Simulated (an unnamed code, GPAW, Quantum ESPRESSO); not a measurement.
# The (100) face of zinc-blende GaAs (slab Ga8As7): surface electronic structure, part 6 of 8

Wanted: the bands by layer, the work function or ionisation potential, and valence spectra of the (100) face of zinc-blende GaAs (slab Ga8As7).

unnamed code, Quantum ESPRESSO 7.5 and GPAW 26.7.0; DFT, PBE, plane-wave PAW, default files, scalar-relativistic (the session's first sound run).

So far, work function, upper face (eV): step 3 (relaxing the atoms, PBE) 4.71; step 4 (bands by layer, PBE) 4.72; step 7 (Quantum ESPRESSO: planar potential) 4.71.

## (9) Quantum ESPRESSO: bands

Level of this step: DFT, PBE, plane waves, ultrasoft GBRV pseudopotentials, scalar-relativistic (Quantum ESPRESSO).

The bands are solved at chosen points on the fixed potential, and their plane-wave coefficients give each state's share by layer.

Input file bands.in:

```
&control
  calculation = 'bands'
  prefix = 'pes'
  outdir = './tmp'
  pseudo_dir = './pp'
  verbosity = 'high'
/
&system
  ibrav = 0
  nat = 15
  ntyp = 2
  ecutwfc = 40.0
  ecutrho = 200.0
  occupations = 'smearing'
  nbnd = 114
  smearing = 'fd'
  degauss = 0.00367
/
&electrons
  conv_thr = 9e-08
  mixing_beta = 0.3
  electron_maxstep = 120
  mixing_mode = 'local-TF'
  diago_full_acc = .true.
/
ATOMIC_SPECIES
Ga 69.7230 ga_pbe_v1.4.uspp.F.UPF
As 74.9216 as_pbe_v1.uspp.F.UPF
CELL_PARAMETERS angstrom
 3.997769609 0.000000000 0.000000000
 -3.997769609 3.997769609 0.000000000
 0.000000000 0.000000000 32.787950000
ATOMIC_POSITIONS crystal
Ga 1.000000000 1.000000000 0.813440269
As 0.500000000 1.000000000 0.764165121
Ga 1.000000000 0.500000000 0.719898480
As 0.500000000 0.500000000 0.675268257
Ga 1.000000000 1.000000000 0.630929992
As 0.500000000 1.000000000 0.586216125
Ga 1.000000000 0.500000000 0.543108063
As 0.500000000 0.500000000 0.500000000
Ga 1.000000000 1.000000000 0.456891937
As 0.500000000 1.000000000 0.413783875
Ga 1.000000000 0.500000000 0.369070008
As 0.500000000 0.500000000 0.324731743
Ga 1.000000000 1.000000000 0.280101520
As 0.500000000 1.000000000 0.235834879
Ga 1.000000000 0.500000000 0.186559731
K_POINTS crystal
36
 0.50000000 0.00000000 0.00000000 1
 0.45000000 0.00000000 0.00000000 1
 0.40000000 0.00000000 0.00000000 1
 0.35000000 0.00000000 0.00000000 1
 0.30000000 0.00000000 0.00000000 1
 0.25000000 0.00000000 0.00000000 1
 ! [... 28 more points ...]
 0.33333333 -0.33333333 0.00000000 1
 0.41666667 -0.41666667 0.00000000 1
```

On the command line:

```bash
> OMP_NUM_THREADS=1 mpirun -n 4 pw.x -nk 4 -in bands.in > bands.out
```

What it wrote:

```text
[banner, memory and clock lines left out]
Program PWSCF v.7.5 starts

          URL

     Atomic positions and unit cell read from directory:
     ./tmp/pes.save/

     Message from routine setup:
     using ibrav=0 with symmetry is DISCOURAGED, use correct ibrav instead

     G-vector sticks info

     bravais-lattice index     =            0
     lattice parameter (alat)  =       7.5547  a.u.
     unit-cell volume          =    3536.2779 (a.u.)^3
     number of atoms/cell      =           15
     number of atomic types    =            2
     number of electrons       =       187.00
     number of Kohn-Sham states=          114
     kinetic-energy cutoff     =      40.0000  Ry
     charge density cutoff     =     200.0000  Ry
     Exchange-correlation= SLA  PW   PBE  PBE
                           (   1   4   3   4   0   0   0)

     celldm(1)=   7.554690  celldm(2)=   0.000000  celldm(3)=   0.000000
     celldm(4)=   0.000000  celldm(5)=   0.000000  celldm(6)=   0.000000

     crystal axes: (cart. coord. in units of alat)
               a(1) = (   1.000000   0.000000   0.000000 )
               a(2) = (  -1.000000   1.000000   0.000000 )
               a(3) = (   0.000000   0.000000   8.201561 )

     reciprocal axes: (cart. coord. in units 2 pi/alat)
               b(1) = (  1.000000  1.000000 -0.000000 )
               b(2) = (  0.000000  1.000000  0.000000 )
               b(3) = (  0.000000 -0.000000  0.121928 )

     PseudoPot. # 1 for Ga read from file:
     ./pp/ga_pbe_v1.4.uspp.F.UPF
     Pseudo is Ultrasoft + core correction, Zval = 19.0
     Generated by new atomic code, or converted to UPF format
     Using radial grid of  871 points,  6 beta functions with:
                l(1) =   0
                l(2) =   0
                l(3) =   1
                l(4) =   1
                l(5) =   2
                l(6) =   2
     Q(r) pseudized with  8 coefficients,  rinner =    1.250   1.250   1.250
                                                       1.250   1.250

     PseudoPot. # 2 for As read from file:
     ./pp/as_pbe_v1.uspp.F.UPF
     Pseudo is Ultrasoft + core correction, Zval =  5.0
     Generated by new atomic code, or converted to UPF format
     Using radial grid of  875 points,  6 beta functions with:
                l(1) =   0
                l(2) =   0
                l(3) =   1
                l(4) =   1
                l(5) =   2
                l(6) =   2
     Q(r) pseudized with  8 coefficients,  rinner =    1.300   1.300   1.300
                                                       1.300   1.300

     atomic species   valence    mass     pseudopotential
     Ga               19.00    69.72300     Ga( 1.00)
     As                5.00    74.92160     As( 1.00)

      8 Sym. Ops. (no inversion) found ( 4 have fractional translation)

                                    s                        frac. trans.

      isym =  1     identity

 cryst.   s( 1) = (     1          0          0      )
                  (     0          1          0      )
                  (     0          0          1      )

 cart.    s( 1) = (  1.0000000  0.0000000  0.0000000 )
                  (  0.0000000  1.0000000  0.0000000 )
                  (  0.0000000  0.0000000  1.0000000 )

      isym =  2     180 deg rotation - cart. axis [0,0,1]

 cryst.   s( 2) = (    -1          0          0      )
                  (     0         -1          0      )
                  (     0          0          1      )

 cart.    s( 2) = ( -1.0000000  0.0000000  0.0000000 )
                  (  0.0000000 -1.0000000  0.0000000 )
                  (  0.0000000  0.0000000  1.0000000 )

      isym =  3     180 deg rotation - cart. axis [1,1,0]

 cryst.   s( 3) = (     1          1          0      )    f =(  0.0000000 )
                  (     0         -1          0      )       (  0.5000000 )
                  (     0          0         -1      )       ( -0.0000000 )

 cart.    s( 3) = (  0.0000000  1.0000000  0.0000000 )    f =( -0.5000000 )
                  (  1.0000000  0.0000000  0.0000000 )       (  0.5000000 )
                  (  0.0000000  0.0000000 -1.0000000 )       ( -0.0000000 )

      isym =  4     180 deg rotation - cart. axis [1,-1,0]

 cryst.   s( 4) = (    -1         -1          0      )    f =(  0.0000000 )
                  (     0          1          0      )       (  0.5000000 )
                  (     0          0         -1      )       ( -0.0000000 )

 cart.    s( 4) = (  0.0000000 -1.0000000  0.0000000 )    f =( -0.5000000 )
                  ( -1.0000000  0.0000000  0.0000000 )       (  0.5000000 )
                  (  0.0000000  0.0000000 -1.0000000 )       ( -0.0000000 )

      isym =  5     inv. 180 deg rotation - cart. axis [0,1,0]

 cryst.   s( 5) = (     1          0          0      )
                  (    -2         -1          0      )
                  (     0          0          1      )

 cart.    s( 5) = (  1.0000000  0.0000000  0.0000000 )
                  (  0.0000000 -1.0000000  0.0000000 )
                  (  0.0000000  0.0000000  1.0000000 )

      isym =  6     inv. 180 deg rotation - cart. axis [1,0,0]

 cryst.   s( 6) = (    -1          0          0      )
                  (     2          1          0      )
                  (     0          0          1      )

 cart.    s( 6) = ( -1.0000000  0.0000000  0.0000000 )
                  (  0.0000000  1.0000000  0.0000000 )
                  (  0.0000000  0.0000000  1.0000000 )

      isym =  7     inv.  90 deg rotation - cart. axis [0,0,-1]

 cryst.   s( 7) = (     1          1          0      )    f =(  0.0000000 )
                  (    -2         -1          0      )       (  0.5000000 )
                  (     0          0         -1      )       ( -0.0000000 )

 cart.    s( 7) = (  0.0000000 -1.0000000  0.0000000 )    f =( -0.5000000 )
                  (  1.0000000  0.0000000  0.0000000 )       (  0.5000000 )
                  (  0.0000000  0.0000000 -1.0000000 )       ( -0.0000000 )

      isym =  8     inv.  90 deg rotation - cart. axis [0,0,1]

 cryst.   s( 8) = (    -1         -1          0      )    f =(  0.0000000 )
                  (     2          1          0      )       (  0.5000000 )
                  (     0          0         -1      )       ( -0.0000000 )

 cart.    s( 8) = (  0.0000000  1.0000000  0.0000000 )    f =( -0.5000000 )
                  ( -1.0000000  0.0000000  0.0000000 )       (  0.5000000 )
                  (  0.0000000  0.0000000 -1.0000000 )       ( -0.0000000 )

   Cartesian axes

     site n.     atom                  positions (alat units)
         1        Ga     tau(   1) = (   0.0000000   1.0000000   6.6714797  )
         2        As     tau(   2) = (  -0.5000000   1.0000000   6.2673466  )
[...]
k(    3) = (   0.4000000   0.4000000   0.0000000), wk =   0.0555556
        k(    4) = (   0.3500000   0.3500000   0.0000000), wk =   0.0555556
        k(    5) = (   0.3000000   0.3000000   0.0000000), wk =   0.0555556
        k(    6) = (   0.2500000   0.2500000   0.0000000), wk =   0.0555556
        k(    7) = (   0.2000000   0.2000000   0.0000000), wk =   0.0555556
        k(    8) = (   0.1500000   0.1500000   0.0000000), wk =   0.0555556
        k(    9) = (   0.1000000   0.1000000   0.0000000), wk =   0.0555556
        k(   10) = (   0.0500000   0.0500000   0.0000000), wk =   0.0555556
        k(   11) = (   0.0000000   0.0000000   0.0000000), wk =   0.0555556
        k(   12) = (   0.0000000   0.0833333   0.0000000), wk =   0.0555556
        k(   13) = (   0.0000000   0.1666667   0.0000000), wk =   0.0555556
        k(   14) = (   0.0000000   0.2500000   0.0000000), wk =   0.0555556
        k(   15) = (   0.0000000   0.3333333   0.0000000), wk =   0.0555556
        k(   16) = (   0.0000000   0.4166667   0.0000000), wk =   0.0555556
[...]
cryst. coord.
[...]
k(   29) = (   0.1071429   0.1071429   0.0000000), wk =   0.0555556
        k(   30) = (   0.0714286   0.0714286   0.0000000), wk =   0.0555556
        k(   31) = (   0.0357143   0.0357143   0.0000000), wk =   0.0555556
        k(   32) = (   0.0833333  -0.0833333   0.0000000), wk =   0.0555556
        k(   33) = (   0.1666667  -0.1666667   0.0000000), wk =   0.0555556
        k(   34) = (   0.2500000  -0.2500000   0.0000000), wk =   0.0555556
        k(   35) = (   0.3333333  -0.3333333   0.0000000), wk =   0.0555556
        k(   36) = (   0.4166667  -0.4166667   0.0000000), wk =   0.0555556

     Dense  grid:   168491 G-vectors     FFT dimensions: (  36,  50, 288)

     Smooth grid:   120813 G-vectors     FFT dimensions: (  32,  48, 250)

     The potential is recalculated from file :
     ./tmp/pes.save/charge-density

     negative rho (up, down):  2.666E-04 0.000E+00
     Starting wfcs are  124 randomized atomic wfcs

     Band Structure Calculation
     Davidson diagonalization with overlap

     Computing kpt #:     1  of     9 on this pool

     Computing kpt #:     2  of     9 on this pool

     Computing kpt #:     3  of     9 on this pool

     Computing kpt #:     4  of     9 on this pool

     Computing kpt #:     5  of     9 on this pool
     c_bands:  1 eigenvalues not converged

     Computing kpt #:     6  of     9 on this pool

     Computing kpt #:     7  of     9 on this pool

     Computing kpt #:     8  of     9 on this pool

     Computing kpt #:     9  of     9 on this pool

     ethr =  4.81E-11,  avg # of iterations = 68.1

     End of band structure calculation

          k = 0.5000 0.5000 0.0000 ( 15068 PWs)   bands (ev):

   -91.2419 -91.2419 -91.2419 -91.2418 -91.2417 -91.2416 -91.1735 -91.1735
   -91.1717 -91.1717 -91.1669 -91.1669 -91.1238 -91.1238 -91.1226 -91.1226
   -91.1197 -91.1196 -90.9850 -90.9849 -90.8717 -90.8717 -90.8698 -90.8698
   -11.7805 -11.7486 -11.7377 -11.6673 -11.6660 -11.6299 -11.6235 -11.6235
   -11.6099 -11.6099 -11.5864 -11.5853 -11.5853 -11.5833 -11.5729 -11.5711
   -11.5420 -11.5420 -11.5324 -11.5324 -11.5255 -11.5254 -11.5103 -11.5103
   -11.4882 -11.4882 -11.4743 -11.4743 -11.4635 -11.4635 -11.2969 -11.2969
   -11.2789 -11.2789 -11.2646 -11.2646 -11.2495 -11.2495 -11.1705 -11.1705
    -7.1462  -7.0784  -7.0482  -6.9779  -6.9758  -6.6580  -6.6579  -3.6772
    -3.6772  -3.4453  -3.4453  -3.3572  -3.3572  -2.0813  -2.0813  -0.2681
    -0.2681  -0.1138  -0.0977   0.0905   0.0905   0.1846   0.1947   0.3302
     0.3302   0.3489   0.5449   0.5917   2.8766   2.8766   3.6946   3.7184
     4.7958   5.0045   5.0045   5.0055   5.4654   5.7035   5.7035   5.9647
     6.3594   6.7443   6.7443   7.2429   7.5290   8.2280   8.3807   8.4098
     8.4098   9.1396

          k = 0.4500 0.4500 0.0000 ( 15064 PWs)   bands (ev):

   -91.2419 -91.2419 -91.2419 -91.2418 -91.2417 -91.2416 -91.1735 -91.1735
   -91.1717 -91.1717 -91.1669 -91.1669 -91.1238 -91.1238 -91.1226 -91.1226
[...]
8.7428   9.2293

          k = 0.4000 0.4000 0.0000 ( 15056 PWs)   bands (ev):

[...]
9.1012   9.3539

          k = 0.3500 0.3500 0.0000 ( 15097 PWs)   bands (ev):

[...]
8.8482   9.3095

          k = 0.3000 0.3000 0.0000 ( 15079 PWs)   bands (ev):

[...]
8.8756   9.2714

          k = 0.2500 0.2500 0.0000 ( 15141 PWs)   bands (ev):

[...]
8.6367   8.6447

          k = 0.2000 0.2000 0.0000 ( 15145 PWs)   bands (ev):

[...]
8.3082   8.3730

          k = 0.1500 0.1500 0.0000 ( 15153 PWs)   bands (ev):

[...]
7.9969   8.0987

          k = 0.1000 0.1000 0.0000 ( 15163 PWs)   bands (ev):

[...]
7.7573   7.8329

          k = 0.0500 0.0500 0.0000 ( 15137 PWs)   bands (ev):

[...]
7.6216   7.8096

          k = 0.0000 0.0000 0.0000 ( 15093 PWs)   bands (ev):

[...]
7.5756   7.8540

          k = 0.0000 0.0833 0.0000 ( 15149 PWs)   bands (ev):

[...]
7.6430   7.7782

          k = 0.0000 0.1667 0.0000 ( 15159 PWs)   bands (ev):

[...]
7.8479   7.8710

          k = 0.0000 0.2500 0.0000 ( 15127 PWs)   bands (ev):

[...]
8.2736   8.3230

          k = 0.0000 0.3333 0.0000 ( 15127 PWs)   bands (ev):

[...]
k = 0.0000 0.4167 0.0000 ( 15144 PWs)   bands (ev):

[...]
k = 0.1071 0.2143 0.0000 ( 15150 PWs)   bands (ev):

[...]
8.1548   8.2533

          k = 0.0714 0.1429 0.0000 ( 15128 PWs)   bands (ev):

[...]
7.8234   7.8411

          k = 0.0357 0.0714 0.0000 ( 15134 PWs)   bands (ev):

[...]
7.6350   7.7963

          k = 0.0833 0.0000 0.0000 ( 15149 PWs)   bands (ev):

[...]
7.6430   7.7782

          k = 0.1667 0.0000 0.0000 ( 15159 PWs)   bands (ev):

[...]
7.8479   7.8710

          k = 0.2500 0.0000 0.0000 ( 15127 PWs)   bands (ev):

[...]
8.2736   8.3230

          k = 0.3333 0.0000 0.0000 ( 15127 PWs)   bands (ev):

[...]
8.4152   8.5156

          k = 0.4167 0.0000 0.0000 ( 15144 PWs)   bands (ev):

[...]
-11.5098 -11.5063 -11.4702 -11.4669 -11.4636 -11.4623 -11.3203 -11.3167
   -11.2714 -11.2696 -11.2661 -11.2591 -11.2564 -11.2129 -11.1900 -11.1723
    -8.3263  -8.0964  -7.9302  -7.7465  -7.6348  -7.4461  -7.3244  -3.3388
    -3.3045  -3.0509  -2.9914  -2.7630  -2.3933  -2.0009  -1.4283  -0.3771
     0.2804   0.5923   0.9671   1.3127   1.5839   1.6356   1.8207   1.9748
     2.1165   2.2705   2.3754   2.5579   2.7691   2.9487   3.5616   4.4760
     4.6215   5.1827   5.3926   5.6250   5.8324   6.4075   6.9988   7.2950
     7.4427   7.6410   7.6961   7.8590   7.8657   7.9077   7.9667   8.0954
     8.2653   8.4351

     XML data file, pseudopotentials, collected wavefunctions

```

A(k,E), total over k along the path and E. Zero: Fermi level.

Values in eV⁻¹, 12 rows by 16 columns, each cell a mean:
```
3.6 4.0 5.4 8.4 6.3 3.8 1.7 2.1 3.9 4.5 3.5 4.7 7.0 6.1 3.3 1.7
5.6 4.1 2.4 5.1 6.5 5.1 3.7 3.0 4.1 4.3 5.3 3.4 5.6 6.4 4.8 3.6
1.4 2.0 1.1 0.6 2.7 1.8 2.1 1.9 0.7 1.9 0.4 1.0 1.1 2.6 1.9 2.1
2.2 1.1 1.5 2.2 2.6 1.5 1.4 1.7 1.6 1.2 2.1 1.3 2.1 2.6 1.4 1.5
2.0 1.5 1.6 4.1 5.1 5.0 5.8 4.6 1.3 1.4 1.1 2.1 4.4 5.1 5.1 5.9
0.2 2.1 4.7 4.4 5.3 5.0 5.4 6.0 4.9 2.4 3.3 5.5 4.2 5.2 5.2 5.3
7.3 6.5 4.0 5.8 5.2 3.7 2.5 2.9 5.7 6.6 6.6 4.5 5.8 5.3 3.1 2.6
5.6 4.6 4.5 2.3 1.1 3.1 1.7 1.6 2.7 4.4 3.5 3.0 2.0 1.3 3.1 1.6
0.3 1.0 2.3 1.3 1.3 1.4 1.5 1.0 1.2 1.1 1.2 2.2 1.6 1.3 1.5 1.3
2.0 2.9 2.3 1.8 1.3 2.0 2.2 2.1 2.9 2.9 1.9 2.2 1.8 1.4 2.1 2.2
5.0 4.4 2.7 2.1 2.0 2.6 4.4 4.9 4.3 4.4 5.2 3.1 2.2 2.0 2.8 4.6
1.0 0.2 0.1 0.1 0.2 0.1 0.1 0.1 0.1 0.2 0.1 0.1 0.1 0.2 0.1 0.1
```
Columns: k along the path (Å⁻¹) from 0 to 4.44 (not evenly spaced); rows upwards: E (eV) from -7.7 to 3.60.

Peaks of A(k,E) at the labelled points: for each region the eleven nearest the zero at most, each over 6 % of that point's highest, and the highest may be left out; weight and spread sum the levels within three half widths or 0.3 eV, so near peaks share levels. Peaks of the spectral function, the first 40 of 165 rows:

```tsv
point	weight on	E (eV)	A (1/eV)	weight near the peak	rms spread of levels (eV)
(½,0)	total	-3.06	17.02	9	0.165
(½,0)	total	-2.96	17.96	8	0.144
(½,0)	total	-2.82	20.8	9	0.17
(½,0)	total	-2.58	11.81	5	0.115
(½,0)	total	-0.26	12.38	2	0
(½,0)	total	0.56	12.18	2	0.012
(½,0)	total	1.66	7.391	4	0.09
(½,0)	total	1.86	19.63	4	0.09
(½,0)	total	2.32	7.289	3	0.112
(½,0)	total	2.56	13.39	4	0.177
(½,0)	total	2.82	7.103	3	0.123
(½,0)	top	-3.06	1.421	0.495	0.124
(½,0)	top	-2.96	0.916	0.49	0.12
(½,0)	top	-2.82	1.604	1.008	0.193
(½,0)	top	-2.58	2.86	0.744	0.108
(½,0)	top	-0.26	5.203	0.843	0
(½,0)	top	0.56	5.493	0.907	0.012
(½,0)	top	1.66	0.365	0.211	0.085
(½,0)	top	1.86	1.111	0.211	0.085
(½,0)	top	2.32	0.906	0.376	0.112
(½,0)	top	2.56	1.663	0.471	0.17
(½,0)	top	2.82	0.699	0.345	0.117
(½,0)	middle	-3.42	5.53	1.842	0.08
(½,0)	middle	-3.26	7.131	1.958	0.1
(½,0)	middle	-2.94	2.864	1.175	0.087
(½,0)	middle	-2.8	4.859	1.291	0.12
(½,0)	middle	-2.56	0.934	0.862	0.083
(½,0)	middle	1.66	2.709	1.407	0.092
(½,0)	middle	1.86	6.697	1.407	0.092
(½,0)	middle	2.32	0.711	0.318	0.105
(½,0)	middle	2.56	1.582	0.399	0.161
(½,0)	middle	2.82	0.635	0.314	0.114
(½,0)	middle	3.22	1.718	0.26	0
Γ	total	-1.88	15.98	3	0.028
Γ	total	-1.44	13.03	2	0
Γ	total	-0.92	13.22	3	0.112
Γ	total	-0.68	7.73	5	0.206
Γ	total	-0.46	13.34	3	0.105
Γ	total	-0.1	12.96	3	0.122
Γ	total	0.14	6.94	3	0.122
```

Levels are drawn here with a half width of 0.05 eV, so heights of A(k,E) don't compare between steps with other widths.

(Continued in part 7 of 8.)

[Logs are printed without paths, hosts, clocks, repeated set-up lines and the standing remarks that a program may print on its own settings, such as how far it seeks lower states.]

[Hosts, paths, dates, database ids (printed as entryN), source tags and the programs' standing remarks are cut or masked in the printed files.]

[Maps of the electrostatic potential energy from the unnamed code leave out the sawtooth potential of an applied field or a dipole correction, so their vacuum need not be flat; work functions include it.]
